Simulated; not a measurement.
# Formation energy and levels of the vacancy V_N (site 2) in Th3N4 (R-3m), part 2 of 2

Wanted: the transition levels of a vacancy in Th3N4 (R-3m), from a cell of 42 host atoms with 1 N taken out.

Place-levels on r2SCAN runs: charge-transition levels and formation energies with image-charge correction and potential alignment at the atomic sites.

So far: The starting structure; The runs of each charge state; Placing the levels, r2SCAN.

### 3. Placing the levels, r2SCAN (continued)

Levels between the charges placed, in eV above the valence top:

```tsv
	gap (eV)	(+3/+2)	(+2/+1)	(+1/0)
r2SCAN	1.78	0.14	1.03	1.82
```

Corrections by state:

```tsv
charge	moment (μB)	image terms and alignment (eV)	band filling (eV)	ε used	over the lowest of its charge, as the program ranks them, band filling apart (eV)
+3	0.0	-0.008	-	principal values (46.99, 46.99, 51.76)	0.000
+2	1.0	-0.085	-	principal values (46.99, 46.99, 51.76)	0.000
+1	0.0	-0.095	-	principal values (46.99, 46.99, 51.76)	0.000
0	1.0	0.000	-	-	0.000
+3	2.0	-0.253	-	principal values (46.99, 46.99, 51.76)	0.250
```

The charged structures listed were also run neutral, and place-levels reads from each pair, by the potential or the spins, how wide the charge is by which they differ; that can be the carrier of either run.

```tsv
charge	rms radius (Å)	spread where it is widest against the cell (Å)	wide from (Å)	reading
+3	3.0	1.44	1.15	wide
+2	3.3	1.60	1.15	wide
+1	4.4	3.24	1.73	wide
```

The neutral runs of these pairs need not share the spin of the lowest neutral state, and very wide values only mean spread over the cell.

From the program's caveats on the states, each cut to its opening words:

- charge +3: it parts from the run at its places by a charge that spreads by about 1.4 Å along one vector (1.2 Å or more is wide), by its potential at epsilon [9.31, 9.31, [...]
- charge +3: its alignment with the host at atomic sites is doubtful: the mean over the far sites moves by +0.0757 eV from their farther parts to their nearer, more than [...]
- charge +3: its displacements don't fall off away from the defect: farther atoms stand 0.066 Å off the host's places
- charge +2 (1 μB): it parts from the run at its places by a charge that spreads by about 1.6 Å along one vector (1.2 Å or more is wide), by its potential at epsilon [9.31, 9.31, [...]
- charge +2 (1 μB): its displacements don't fall off away from the defect: farther atoms stand 0.037 Å off the host's places
- charge +2 (1 μB), 0 (1 μB), +3 (2 μB): flagged: stability check not made
- charge +1: it parts from the run at its places by a charge that spreads by about 3.2 Å along one vector (1.7 Å or more is wide), by its potential at epsilon [9.31, 9.31, [...]
- charge +1: its displacements don't fall off away from the defect: farther atoms stand 0.022 Å off the host's places
- charge +3 (2 μB): it parts from the run at its places by a charge that spreads by about 2.6 Å along one vector (1.6 Å or more is wide), by its potential at epsilon [9.31, 9.31, [...]
- charge +3 (2 μB): its alignment with the host at atomic sites is doubtful: the mean over the far sites moves by +0.1010 eV from their farther parts to their nearer, more than [...]
- charge +3 (2 μB): its displacements don't fall off away from the defect: farther atoms stand 0.036 Å off the host's places
- charge +3 (2 μB): its moments are held at its close (magnetization.spin_locking), by a field of 0.186 eV a Bohr magneton, and its energy and levels are of the state that this [...]

The host's formation energy from the elements is -1.840 eV per atom; it sets how far the chemical potentials can move.

Limit set by the element alone; other compounds of these elements are not counted. Chemical potentials from the elements' reference states: N 0.00 eV, Th -4.29 eV. Formation energies (N-rich), with the Fermi level at the valence top and at the conduction bottom (gap 1.78 eV):

```tsv
charge	at valence top (eV)	at conduction bottom (eV)	correction included (eV)
+3	1.26	6.59	-0.01
+2	1.40	4.96	-0.09
+1	2.43	4.20	-0.09
0	4.25	4.25	0.00
```

(Fermi level (eV), lowest formation energy (eV)): (0.00, 1.26), (0.16, 1.72), (0.32, 2.04), (0.48, 2.37), (0.65, 2.69), (0.81, 3.01), (0.97, 3.34), (1.13, 3.56), (1.29, 3.72), (1.46, 3.88), (1.62, 4.04), (1.78, 4.20)

Limit set by the element alone; other compounds of these elements are not counted. Chemical potentials from the elements' reference states: Th 0.00 eV, N -3.22 eV. Formation energies (Th-rich), with the Fermi level at the valence top and at the conduction bottom (gap 1.78 eV):

```tsv
charge	at valence top (eV)	at conduction bottom (eV)	correction included (eV)
+3	-1.97	3.37	-0.01
+2	-1.82	1.73	-0.09
+1	-0.79	0.98	-0.09
0	1.03	1.03	0.00
```

Fermi level (eV), lowest formation energy (eV) and a bar from the least value:
```
     0.00      -1.97 
     0.16      -1.50 #####
     0.32      -1.18 ########
     0.48      -0.85 ###########
     0.65      -0.53 ###############
     0.81      -0.21 ##################
     0.97       0.12 #####################
     1.13       0.34 #######################
     1.29       0.50 #########################
     1.46       0.66 ###########################
     1.62       0.82 ############################
     1.78       0.98 ##############################
```

### 4. Another choice

In this try the input is made faulty on purpose, to show what that does.

Another version of the file is tried.

levels.try0.yaml is levels.point.yaml with these lines changed:

```diff
+defect_position:
+  qp1.point.run: [0.3115, 0.041, 0.631]
+  qp2_M1.point.run: [0.9315, 0.661, 0.251]
+  qp3.point.run: [0.3115, 0.041, 0.631]
+  qp3_M2.point.run: [0.0615, 0.791, 0.381]
```

The run is started by

```bash
$ dft place-levels levels.try0.yaml -- --threads 4 --pin off --max-ram 7536MiB
```

Output:

```text
Error: states: the alignment at the far atoms does not stand for every charged run (states[1] (qp1.point.run): no potential alignment: what the cell's atoms and the host's sites leave over but for strayed atoms and the sites that these left (strays included: [...]
```

The change: the charge placed away from the defect.

No levels were formed: the file was rejected.

### 5. What came out

- gap of the host: 1.78 eV (r2SCAN)
- level (plus 3/plus 2): 0.14 eV above the valence top
- level (plus 2/plus 1): 1.03 eV above the valence top
- level (plus 1/0): 1.82 eV above the valence top, past the conduction bottom
- lowest of the charges placed, just above the valence top (0.02 eV): +3
- lowest of the charges placed, just below the conduction bottom (0.02 eV): +1
- lowest formation energy at mid-gap of the charges run, N-rich: 3.18 eV
- lowest formation energy at mid-gap of the charges run, Th-rich: -0.04 eV

In words: Of the charges placed (0, +1, +2 and +3), the lowest changes at 0.14 eV (+3/+2) and 1.03 eV (+2/+1) above the valence top, in a gap of 1.78 eV. (+3/+2) and (+1/0) lie 0.14 and 0.04 eV from a band edge, less than the doubt on such levels. Charges above +3 and below 0 were not placed, so these runs say nothing of levels that involve them. States placed: +3 at 0 μB and 2 μB; +2 at 1 μB; +1 at 0 μB; 0 at 1 μB. Other spin states or structures, where not listed, weren't placed. The program doubts the alignment of potentials for at least one state, a sign that the cell is small. Keep in mind: one k-point off the zone centre stands for the whole zone; the images are only 7.7 Å apart; r2SCAN makes the gap too small and tends to spread out bound carriers; where a gas molecule sets a chemical potential or the host's formation energy, its binding is uncorrected; spin–orbit coupling, which can matter with heavy atoms, is left out.

Wall times in the study that this comes from, which may hold more runs than are used here, all on 4 threads of Arm Neoverse V2, shared host:

| run | level | formula | atoms | charge | k-mesh | cutoff | runs | wall time |
| --- | --- | --- | --- | --- | --- | --- | --- | --- |
| cell relaxation | r2SCAN | Th3N4 | 7 | 0 | 8×8×8 | 500 eV | 1 | 39 s |
| SCF | r2SCAN | Th3N4 | 7 | 0 | 8×8×8 | 500 eV | 1 | 6.7 s |
| SCF | r2SCAN | Th3N4 | 42 | 0 | 1×1×1 | 500 eV | 1 | 5.3 s |
| relaxation of atoms | r2SCAN | Th3N4 | 42 | 0 | 1×1×1 | 500 eV | 2 | 22 to 99 s each |
| relaxation of atoms | r2SCAN, spin-polarised | Th18N23 | 41 | 0 to +3 | 1×1×1 | 500 eV | 3 | 2.5 to 5.1 min each |
| relaxation of atoms | r2SCAN | Th18N23 | 41 | +1 to +3 | 1×1×1 | 500 eV | 2 | 86 to 94 s each |
| relaxation of atoms | r2SCAN | Th3N4 | 7 | 0 | 2×3×1 | 500 eV | 1 | 4.6 s |
| SCF and fields at the nuclei, from a saved state | r2SCAN, spin-polarised | Th18N23 | 41 | 0 to +3 | 1×1×1 | 500 eV | 3 | 31 to 33 s each |
| SCF, from a saved state | r2SCAN | Th18N23 | 41 | +1 to +3 | 1×1×1 | 500 eV | 2 | 11 s each |
| SCF, from a saved state | r2SCAN, spin-polarised | Th18N23 | 41 | 0 | 1×1×1 | 500 eV | 4 | 48 to 59 s each |
| SCF and bands | r2SCAN | Th3N4 | 7 | 0 | 2×3×1 | 500 eV | 1 | 28 s |
| place-levels (post-processing) | r2SCAN | Th18N23 | 41 | 0 | – | – | 1 | 0.39 s |
| place-levels (post-processing) (ended with an error) | r2SCAN | Th18N23 | 41 | 0 | – | – | 1 | 0.38 s |

Each time is that of one step. Some steps read the files of earlier runs, which need not all be listed here.

[Logs are printed without paths, hosts, clocks, repeated set-up lines and the standing remarks that a program may print on its own settings, such as how far it seeks lower states.]

[Hosts, paths, dates, database ids (printed as entryN), source tags and the programs' standing remarks are cut or masked in the printed files.]

[Where a table of states has a column of steps, it counts the stored structures, which are thinned; the runs took as many ionic steps or more.]

[A defect's name tells the site on which it was built; relaxed atoms can leave that site.]

[For some hosts the program warned that the k-mesh of the response run may be too coarse for force constants and the static dielectric constant; such warnings are not shown here.]
